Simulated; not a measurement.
# InP (F-43m): modes against biaxial strain in the (001) plane

Aim: how do the optical modes of InP (F-43m) shift and split under this strain?

Program: an electronic-structure code. Level of theory: DFT PBE, scalar-relativistic, plane waves, PAW; PAW set soft_1. Results are calculated unless marked as measured.

The database entry behind the starting cell differs from later determinations by our own check (0.1 to 0.3 % short, probably kX units), so it need not match the best structure at ambient conditions.

### Step 1. The starting structure

It takes space group F-43m (No. 216, cubic). The conventional cell has a = 5.861 Å, b = 5.861 Å, c = 5.861 Å, α = 90.00°, β = 90.00°, γ = 90.00°. Nearest to P lie 4 In at 2.54 Å. Nearest to In lie 4 P at 2.54 Å. Farther neighbours are not listed.

Structure file:

```cif
data_structure
_symmetry_space_group_name_H-M 'F-43m'
_symmetry_Int_Tables_number 216
_cell_length_a 5.8610
_cell_length_b 5.8610
_cell_length_c 5.8610
_cell_angle_alpha 90.000
_cell_angle_beta 90.000
_cell_angle_gamma 90.000
_cell_volume 201.33
loop_
_atom_site_label
_atom_site_type_symbol
_atom_site_symmetry_multiplicity
_atom_site_Wyckoff_symbol
_atom_site_fract_x
_atom_site_fract_y
_atom_site_fract_z
_atom_site_occupancy
P1 P 4 c 0.25000 0.25000 0.25000 1
In1 In 4 a 0.00000 0.00000 0.00000 1
```

### Step 2. Relaxation

Harmonic phonons are second derivatives at a point where the forces vanish, and they are wanted at zero stress, so atoms and cell are relaxed first.

Contents of input.yaml:

```yaml
crystal:
  lattice:
    - [0.0, 2.9305, 2.9305]
    - [2.9305, 0.0, 2.9305]
    - [2.9305, 2.9305, 0.0]
  atoms:
    - { symbol: P, position: [0.75, 0.75, 0.75] }
    - { symbol: In, position: [0.0, 0.0, 0.0] }
kpoints:
  mp_grid: { grid: [8, 8, 8] }
hamiltonian:
  xc: pbe
  pseudopotentials: { kind: paw, paw: { folder: soft_1 } }
scf:
  occupations: { method: gaussian, width: 0.02 }
output:
  forces: true
  stress: true
  eigenvalues: true
relax:
  adjacent_minimum: "off"
  f_tol: 0.005
  max_steps: 80
  cell: { stress_tol: 0.05 }
```

Command:

```
dft run input.yaml --threads 4 --pin off --max-ram 10240MiB --backend cpu --events-out ev --progress --plain --runs-dir out
```

Numbers of over 12 decimals in the logs are rounded to 6 here.

The program printed:

```text
Engine: dft, aarch64-unknown-linux-gnu
Pseudopotentials: kind: paw
Pseudopotential: P, paw, valence charge 5, recommended cutoff 420 eV (normal), soft_1/P.paw
Pseudopotential: In, paw, valence charge 13, recommended cutoff 420 eV (normal), soft_1/In.paw
Functional definition: PBE
  parameter kappa = 0.804
  parameter beta = 0.066725
  exchange = pbe_x(kappa = kappa, mu = beta*pi^2/3)
  correlation = pbe_c(beta = beta)
Crystal: 2 atoms, lattice volume = 50.333 Å³
Basis set: ecut = 420 eV, 941 PW (Γ), exchange–correlation on 60×60×60 points (8 copies of the dense FFT grid, shifted against one another)
Bands: 13, of which v1, the nominal top of the filled ones, is band 9 counted from 1 (8 counted from 0)
Symmetry: 24 space group operations
Space group: F-43m (ITA 216), of the structure as read, at distance tolerance 3.7e-5 Å
k-points: 29 of 512 (time reversal used)
Non-local potential: P, projectors of the file, l = 0: 2, l = 1: 2, l = 2: 1
Non-local potential: In, projectors of the file, l = 0: 2, l = 1: 2, l = 2: 2, l = 3: 1
PAW form: soft (Blöchl's): semilocal exchange-correlation on the pseudo side does not see the compensation charge
PAW one-centre angular grid: P, 110 points (default); XC on 64 Gauss nodes
PAW one-centre angular grid: In, 590 points (default); XC on 64 Gauss nodes
Initial density: superposition of atomic densities (chi_scale 0.1, normalization cell, long waves kept (reshape's long-wave potential 0.00 eV rms))
Initial wavefunctions: pseudopotential atomic-orbital guess
Functional: x = pbe(κ = 0.804, μ = 0.219515), c = pbe(β = 0.066725)
SCF iter   1: F=—  HF=-6354.275951 eV  |F-HF|=—  |Δ(HF+E_count)|=         —  Δρ=3.48e-2  dr2=8.78e-1  ethr=3.10e-3  ⟨swp⟩=6.6  Hψ=2636  notcnv=0
preconditioner: auto → none  [insulator: Δε(μ)=0.994 eV  Ē_g=14.497 eV  σ=0.020 eV  W_gap=1.00  n_scr=14 (ndim 8)  ℏωp=22.2 eV  f_vac=0.000  D(μ)=0.00/eV (n_scr^D=0)  ε∞_Penn≈3.3]
SCF iter   2: F=—  HF=-6354.057166 eV  |F-HF|=—  |Δ(HF+E_count)|=   2.19e-1  Δρ=1.59e-2  dr2=8.99e-2  ethr=3.10e-3  ⟨swp⟩=3.2  Hψ=913  notcnv=0
SCF iter   3: F=—  HF=-6354.048763 eV  |F-HF|=—  |Δ(HF+E_count)|=   8.40e-3  Δρ=6.30e-3  dr2=1.45e-2  ethr=4.99e-4  ⟨swp⟩=2.6  Hψ=659  notcnv=0
SCF iter   4: F=—  HF=-6354.048960 eV  |F-HF|=—  |Δ(HF+E_count)|=   1.97e-4  Δρ=1.05e-3  dr2=3.82e-4  ethr=8.06e-5  ⟨swp⟩=3.7  Hψ=781  notcnv=0
SCF iter   5: F=—  HF=-6354.048873 eV  |F-HF|=—  |Δ(HF+E_count)|=   8.62e-5  Δρ=2.35e-4  dr2=1.28e-5  ethr=2.12e-6  ⟨swp⟩=2.0  Hψ=648  notcnv=0
SCF iter   6: F=—  HF=-6354.048884 eV  |F-HF|=—  |Δ(HF+E_count)|=   1.03e-5  Δρ=2.71e-5  dr2=2.54e-7  ethr=7.13e-8  ⟨swp⟩=3.0  Hψ=653  notcnv=0
SCF iter   7: F=-6354.048884 eV  HF=-6354.048884 eV  |F-HF|=7.69e-10  |Δ(HF+E_count)|=   5.42e-8  Δρ=3.08e-6  dr2=4.53e-9  ethr=5.56e-10  ⟨swp⟩=7.5  Hψ=2026  notcnv=0
SCF 1 converged in 7 iterations: F = -6354.048884 eV  dr2 = 4.53e-9
  greatest PAW one-centre occupation: 0.981 electrons in one spin orbital (limit 2), on the In atom at site 1 (counted from 0), in its partial waves of l = 2
relax step   1: F+E_penalty+E_count = -6354.04888379 eV  Δ(F+E_penalty+E_count) = +0.000e0 eV  max|allowed force component| = 2.776e-16 eV/Å  Δτ_max = 0.0000 Å  P = +3.347 GPa  Ω = 50.333 Å³  (7 SCF iters, dr2 threshold 1.00e-7 eV, accepted)
Crystal: 2 atoms, lattice volume = 53.217 Å³
Basis set: ecut = 420 eV, 1037 PW (Γ), exchange–correlation on 60×60×60 points (8 copies of the dense FFT grid, shifted against one another)
Initial density: handed on by an earlier stage of this run
Initial wavefunctions: those handed on with the density
iter 1 solved again at ethr=3.49e-5 eV; its pass at ethr=3.10e-3 eV (dr2=6.27e-3 eV) is discarded
SCF iter   1: F=—  HF=-6354.075152 eV  |F-HF|=—  |Δ(HF+E_count)|=         —  Δρ=2.43e-3  dr2=6.05e-3  ethr=3.49e-5  ⟨swp⟩=2.0  Hψ=2999  notcnv=0
preconditioner: auto → none  [insulator: Δε(μ)=0.392 eV  Ē_g=14.525 eV  σ=0.020 eV  W_gap=1.00  n_scr=14 (ndim 8)  ℏωp=21.6 eV  f_vac=0.030  D(μ)=0.00/eV (n_scr^D=0)  ε∞_Penn≈3.2]
SCF iter   2: F=—  HF=-6354.073850 eV  |F-HF|=—  |Δ(HF+E_count)|=   1.30e-3  Δρ=9.26e-4  dr2=4.96e-4  ethr=3.36e-5  ⟨swp⟩=2.5  Hψ=630  notcnv=0
SCF iter   3: F=—  HF=-6354.073869 eV  |F-HF|=—  |Δ(HF+E_count)|=   1.86e-5  Δρ=3.89e-4  dr2=8.26e-5  ethr=2.76e-6  ⟨swp⟩=3.0  Hψ=655  notcnv=0
SCF iter   4: F=—  HF=-6354.073908 eV  |F-HF|=—  |Δ(HF+E_count)|=   3.96e-5  Δρ=2.00e-4  dr2=2.21e-5  ethr=4.59e-7  ⟨swp⟩=2.9  Hψ=666  notcnv=0
SCF iter   5: F=—  HF=-6354.073914 eV  |F-HF|=—  |Δ(HF+E_count)|=   6.18e-6  Δρ=4.33e-5  dr2=1.04e-6  ethr=1.23e-7  ⟨swp⟩=3.0  Hψ=665  notcnv=0
SCF iter   6: F=-6354.073915 eV  HF=-6354.073915 eV  |F-HF|=1.12e-8  |Δ(HF+E_count)|=   9.20e-7  Δρ=4.30e-6  dr2=1.35e-8  ethr=1.11e-9  ⟨swp⟩=7.9  Hψ=2109  notcnv=0
SCF 2 converged in 6 iterations: F = -6354.073915 eV  dr2 = 1.35e-8
relax step   2: F+E_penalty+E_count = -6354.07391519 eV  Δ(F+E_penalty+E_count) = -2.503e-2 eV  max|allowed force component| = 9.021e-17 eV/Å  Δτ_max = 0.0000 Å  P = -0.340 GPa  Ω = 53.217 Å³  energy of the carried Pulay correction = -3.133e-4 eV  (6 SCF iters, dr2 threshold 2.00e-7 eV, accepted)
Crystal: 2 atoms, lattice volume = 52.937 Å³
iter 1 solved again at ethr=2.65e-7 eV; its pass at ethr=3.10e-3 eV (dr2=4.77e-5 eV) is discarded
SCF iter   1: F=—  HF=-6354.074282 eV  |F-HF|=—  |Δ(HF+E_count)|=         —  Δρ=2.21e-4  dr2=4.90e-5  ethr=2.65e-7  ⟨swp⟩=2.8  Hψ=2809  notcnv=0
preconditioner: auto → none  [insulator: Δε(μ)=0.440 eV  Ē_g=14.529 eV  σ=0.020 eV  W_gap=1.00  n_scr=14 (ndim 8)  ℏωp=21.7 eV  f_vac=0.019  D(μ)=0.00/eV (n_scr^D=0)  ε∞_Penn≈3.2]
SCF iter   2: F=—  HF=-6354.074269 eV  |F-HF|=—  |Δ(HF+E_count)|=   1.26e-5  Δρ=8.45e-5  dr2=4.01e-6  ethr=2.65e-7  ⟨swp⟩=2.0  Hψ=486  notcnv=0
SCF iter   3: F=—  HF=-6354.074269 eV  |F-HF|=—  |Δ(HF+E_count)|=   4.27e-8  Δρ=3.51e-5  dr2=6.46e-7  ethr=2.23e-8  ⟨swp⟩=3.0  Hψ=644  notcnv=0
SCF iter   4: F=-6354.074270 eV  HF=-6354.074270 eV  |F-HF|=1.01e-8  |Δ(HF+E_count)|=   2.70e-7  Δρ=1.81e-5  dr2=1.74e-7  ethr=1.11e-9  ⟨swp⟩=6.1  Hψ=1905  notcnv=0
SCF 3 converged in 4 iterations: F = -6354.074270 eV  dr2 = 1.74e-7
relax step   3: F+E_penalty+E_count = -6354.07426960 eV  Δ(F+E_penalty+E_count) = -3.544e-4 eV  max|allowed force component| = 1.087e-16 eV/Å  Δτ_max = 0.0000 Å  P = -0.030 GPa  Ω = 52.937 Å³  energy of the carried Pulay correction = -2.837e-4 eV  (4 SCF iters, dr2 threshold 2.00e-7 eV, accepted)
Initial wavefunctions: pseudopotential atomic-orbital guess (no wavefunctions were taken with the density)
iter 1 solved again at ethr=9.75e-7 eV; its pass at ethr=3.10e-3 eV (dr2=1.75e-4 eV) is discarded
SCF iter   1: F=—  HF=-6354.074318 eV  |F-HF|=—  |Δ(HF+E_count)|=         —  Δρ=1.42e-4  dr2=5.97e-7  ethr=9.75e-7  ⟨swp⟩=3.5  Hψ=3805  notcnv=0
eigensolver tolerance schedule: the retry pair's looser diagonalisation over-reported the residual by 292.92 of it (diagonalisation noise at 0.10 of the residual, at the tolerance the schedule requests for it); recorded, not acted on — ethr = c·dr2/N_el stays at c = 1.0e-1
preconditioner: auto → none  [insulator: Δε(μ)=0.438 eV  Ē_g=14.530 eV  σ=0.020 eV  W_gap=1.00  n_scr=14 (ndim 8)  ℏωp=21.7 eV  f_vac=0.020  D(μ)=0.00/eV (n_scr^D=0)  ε∞_Penn≈3.2]
SCF iter   2: F=—  HF=-6354.074504 eV  |F-HF|=—  |Δ(HF+E_count)|=   1.86e-4  Δρ=7.10e-5  dr2=1.47e-7  ethr=3.32e-9  ⟨swp⟩=2.6  Hψ=657  notcnv=0
SCF iter   3: F=—  HF=-6354.074568 eV  |F-HF|=—  |Δ(HF+E_count)|=   6.35e-5  Δρ=9.93e-6  dr2=2.34e-8  ethr=8.14e-10  ⟨swp⟩=2.6  Hψ=582  notcnv=0
SCF iter   4: F=—  HF=-6354.074569 eV  |F-HF|=—  |Δ(HF+E_count)|=   9.06e-7  Δρ=2.40e-6  dr2=6.64e-10  ethr=1.30e-10  ⟨swp⟩=2.0  Hψ=638  notcnv=0
SCF iter   5: F=—  HF=-6354.074569 eV  |F-HF|=—  |Δ(HF+E_count)|=   5.42e-8  Δρ=3.13e-7  dr2=2.02e-11  ethr=3.69e-12  ⟨swp⟩=2.6  Hψ=554  notcnv=0
SCF iter   6: F=-6354.074569 eV  HF=-6354.074569 eV  |F-HF|=2.00e-11  |Δ(HF+E_count)|=  2.17e-10  Δρ=6.17e-8  dr2=8.55e-13  ethr=1.00e-12  ⟨swp⟩=7.0  Hψ=1937  notcnv=0
SCF 4 converged in 6 iterations: F = -6354.074569 eV  dr2 = 8.55e-13
relax step   4: F+E_penalty+E_count = -6354.07456885 eV  Δ(F+E_penalty+E_count) = -2.992e-4 eV  max|allowed force component| = 7.980e-17 eV/Å  Δτ_max = 0.0000 Å  P = -0.029 GPa  Ω = 52.937 Å³  stress off target by 2.94e-2 GPa  SCF on the basis re-selected at this cell (its energy is not comparable with the rows above)  (6 SCF iters)
basis re-selected at this cell: Δ(F+E_penalty+E_count) = -2.992e-4 eV, ΔP = +0.001 GPa vs the last step (what re-selecting the basis moved, of the pressure what is left beyond the Pulay correction that the steps carried, after the strain that the cell walked since its last selection, with what the two solves' SCF thresholds leave and, on support functions, any second-order correction that the steps lacked; it is no m [...]
SCF converged after 6 iterations
Free energy (F): -6354.074569 eV
Harris-Foulkes:  -6354.074569 eV  (|F-HF|=2.00e-11)
Internal energy: -6354.074569 eV  (E = F + TS)
E sigma→0 (E₀):  -6354.074569 eV
Fermi energy:    6.625784 eV
--- Per-component energies (eV) ---
  E_band       = -60.661920
  E_kinetic    = 286.147806
  E_local      = -1361.332291  (includes V_loc(G=0)·N_el)
  E_nonlocal   = 359.524461
  E_hartree    = 545.126983
  E_xc         = -214.821109
  E_vxc        = -149.115775  (∫ρ·V_xc dr)
  E_paw        = -4768.362476  (= ΣΔE_a)
  E_vpaw       = -286.140236  (= ΣTr[D̂ρ^β])
  E_aug_tail   = 0.000141  (compensation charges beyond the density's cutoff)
  E_ewald      = -1200.358084
  E_smearing   = -0.000000  (= −TS)
  E_closure    = 0.000000  (closes the sum)
  Σ components = -6354.074569   (vs F -6354.074569, Δ=0.00e0)
--- Forces (eV/Å), atoms counted from 1 ---
  atom   1  P      0.00000000    -0.00000000    -0.00000000
  atom   2  In     0.00000000     0.00000000     0.00000000
  max |Σ_I F_I| component: 1.09e-16 eV/Å
--- Stress (GPa, compression-positive) ---
       -0.029426       0.000000       0.000000
        0.000000      -0.029426       0.000000
        0.000000       0.000000      -0.029426
  P = ⅓ Tr σ = -0.0294 GPa (-0.294 kbar)
--- Band table (eV; the first three rows and the last of 29) ---
  k-point 0: bands = [... 5 lower, -4.7773, 6.4061, 6.4061, 6.4061, 6.8445, 10.4920, 10.4920, 10.4920]
  k-point 1: bands = [... 5 lower, -4.6129, 4.8554, 6.2356, 6.2356, 7.8624, 10.6054, 10.7516, 10.7516]
  k-point 2: bands = [... 5 lower, -4.1550, 3.0589, 5.8922, 5.8922, 8.0567, 11.1591, 11.1591, 11.5835]
  k-point 28: bands = [... 5 lower, -2.5541, 1.0086, 3.6598, 3.7152, 10.5792, 10.6910, 11.8468, 12.6113]
--- Relaxed structure (3 steps of the walk, 3 accepted, 1 SCFs on fresh bases) ---
  F+E_penalty+E_count = -6354.07456885 eV   max|allowed force component| = 7.980e-17 eV/Å   (the final SCF, on the basis selected at the relaxed cell)
  cell:  # Å, volume = 52.9369 Å³
    - [0, 2.980182, 2.980182]
    - [2.980182, 0, 2.980182]
    - [2.980182, 2.980182, 0]
  atoms:
    - { symbol: P, position: [0.750000, 0.750000, 0.750000] }
    - { symbol: In, position: [0, 0, 0] }
```

Elapsed: 2.7 s, on 4 threads of Arm Neoverse V1, shared host; peak memory 0.34 GiB; 9.4 s of CPU time.

Step by step:

| step | energy less that of the first step (eV) | largest force component (eV/Å) | pressure (GPa) | volume (Å³) |
| --- | --- | --- | --- | --- |
| 1 | 0.0000 | 0.0000 | 3.35 | 50.33 |
| 2 | -0.0250 | 0.0000 | -0.34 | 53.22 |
| 3 | -0.0254 | 0.0000 | -0.03 | 52.94 |
| 4* | -0.0257 | 0.0000 | -0.03 | 52.94 |

Relaxation steps marked * repeat the geometry before them on a plane-wave basis chosen anew for their cell, so energy and pressure can jump there.

Forces are held to the 24 operations that the run works with; a distortion that breaks them can't arise in this run.

| conventional cell, symmetrised | before | after | change |
| --- | --- | --- | --- |
| a (Å) | 5.861 | 5.960 | +1.7 % |
| b (Å) | 5.861 | 5.960 | +1.7 % |
| c (Å) | 5.861 | 5.960 | +1.7 % |
| volume (Å³/atom) | 25.17 | 26.47 | +5.2 % |

Final coordinates:

```cif
data_structure
_symmetry_space_group_name_H-M 'P 1'
_symmetry_Int_Tables_number 1
_cell_length_a 4.2146
_cell_length_b 4.2146
_cell_length_c 4.2146
_cell_angle_alpha 60.000
_cell_angle_beta 60.000
_cell_angle_gamma 60.000
_cell_volume 52.94
loop_
_atom_site_label
_atom_site_type_symbol
_atom_site_fract_x
_atom_site_fract_y
_atom_site_fract_z
_atom_site_occupancy
P1 P 0.75000 0.75000 0.75000 1
In2 In 0.00000 0.00000 0.00000 1
```

This step gave:

```
pressure          : -0.02943 GPa
gap on the k-mesh : 0.4384 eV
volume per atom   : 26.47 Å³
```

In this step the volume went from 25.17 to 26.47 Å³/atom.

### Step 3. Relaxation

The relaxation is repeated from its end, on the mesh and smearing that suit the cell and gap now reached.

input.yaml, the sections that differ from step 2:

```yaml
crystal:
  lattice:
    - [0.0, 2.9801820651, 2.9801820651]
    - [2.9801820651, 0.0, 2.9801820651]
    - [2.9801820651, 2.9801820651, 0.0]
  atoms:
    - { symbol: P, position: [0.75, 0.75, 0.75] }
    - { symbol: In, position: [0.0, 0.0, 0.0] }
kpoints:
  mp_grid: { grid: [10, 10, 10] }
output:
  forces: true
  stress: true
  eigenvalues: true
  write_density: true
  write_potential: true
  elf: true
  volumetric_format: npy
# hamiltonian, scf, relax: as in step 2
```

The program printed:

```text
[...]
Crystal: 2 atoms, lattice volume = 52.937 Å³
Basis set: ecut = 420 eV, 1037 PW (Γ), exchange–correlation on 60×60×60 points (8 copies of the dense FFT grid, shifted against one another)
Bands: 13, of which v1, the nominal top of the filled ones, is band 9 counted from 1 (8 counted from 0)
Symmetry: 24 space group operations
[...]
k-points: 47 of 1000 (time reversal used)
[...]
k-point 46: bands = [... 5 lower, -2.5617, 0.9935, 3.7105, 3.7582, 10.1940, 10.2894, 12.4180, 12.9361]
--- Relaxed structure (1 steps of the walk, 1 accepted, 1 SCFs on fresh bases) ---
[...]
cell:  # Å, volume = 52.9369 Å³
    - [0.0, 2.9801820651, 2.9801820651]
    - [2.9801820651, 0.0, 2.9801820651]
    - [2.9801820651, 2.9801820651, 0.0]
  atoms:
    - { symbol: P, position: [0.75, 0.75, 0.75] }
    - { symbol: In, position: [0.0, 0.0, 0.0] }
[key lines of the parts left out:]
SCF converged after 5 iterations
Free energy (F): -6354.076372 eV
Fermi energy:    6.624723 eV
P = ⅓ Tr σ = -0.0206 GPa (-0.206 kbar)
```

It took 2.4 s on 4 threads; peak memory 0.36 GiB.

Little changed from the start: no atom moved by 0.005 Å and no cell edge by 0.1 %.

This step gave:

| Item | Value |
| --- | --- |
| pressure | -0.02058 GPa |
| gap on the k-mesh | 0.4389 eV |

In this step the volume went from 26.47 to 26.47 Å³/atom.

### Step 4. Tight relaxation

A first tight relaxation and response on 12×12×12 k points, not shown, drew a warning on the mesh, so the tight relaxation is repeated on 20×20×20 points.

Contents of input.yaml:

```yaml
crystal:
  lattice:
    - [0.0, 2.9798598427, 2.9798598427]
    - [2.9798598427, 0.0, 2.9798598427]
    - [2.9798598427, 2.9798598427, 0.0]
  atoms:
    - { symbol: P, position: [0.75, 0.75, 0.75] }
    - { symbol: In, position: [0.0, 0.0, 0.0] }
kpoints:
  mp_grid: { grid: [20, 20, 20] }
hamiltonian:
  xc: pbe
  pseudopotentials: { kind: paw, paw: { folder: soft_1 } }
scf:
  occupations: { method: fixed }
output:
  forces: true
  stress: true
  eigenvalues: true
relax:
  adjacent_minimum: "off"
  f_tol: 0.001
  max_steps: 60
  cell: { stress_tol: 0.01 }
```

The program printed:

```text
[...]
Crystal: 2 atoms, lattice volume = 52.920 Å³
Basis set: ecut = 420 eV, 1037 PW (Γ), exchange–correlation on 60×60×60 points (8 copies of the dense FFT grid, shifted against one another)
Bands: 13, of which v1, the nominal top of the filled ones, is band 9 counted from 1 (8 counted from 0)
Symmetry: 24 space group operations
[...]
k-points: 256 of 8000 (time reversal used)
[...]
k-point 255: bands = [... 5 lower, -2.5529, 1.0107, 3.6611, 3.7166, 10.5832, 10.6938, 11.8510, 12.6142]
--- Relaxed structure (1 steps of the walk, 1 accepted, 1 SCFs on fresh bases) ---
[...]
cell:  # Å, volume = 52.9197 Å³
    - [0.0, 2.9798598427, 2.9798598427]
    - [2.9798598427, 0.0, 2.9798598427]
    - [2.9798598427, 2.9798598427, 0.0]
  atoms:
    - { symbol: P, position: [0.75, 0.75, 0.75] }
    - { symbol: In, position: [0.0, 0.0, 0.0] }
[key lines of the parts left out:]
SCF converged after 5 iterations
Free energy (F): -6354.076963 eV
Fermi energy:    6.408156 eV
P = ⅓ Tr σ = 0.0068 GPa (0.068 kbar)
```

Run time: 10 s. Hardware: 4 threads; peak memory 0.53 GiB.

Little changed from the start: no atom moved by 0.005 Å and no cell edge by 0.1 %.

Numbers from this step:

```yaml
pressure: 0.006788 GPa
gap_on_the_k_mesh: 0.4409 eV
volume_per_atom: 26.46 Å³
```

The forces vanish by symmetry and the pressure is 0.007 GPa, within the tolerances set. The cell now holds 26.46 Å³/atom.

(Continued in part 2 of 3.)

[Logs are printed without paths, hosts, clocks, repeated set-up lines and the standing remarks that a program may print on its own settings, such as how far it seeks lower states.]

[Hosts, paths, dates, database ids (printed as entryN), source tags and the programs' standing remarks are cut or masked in the printed files.]
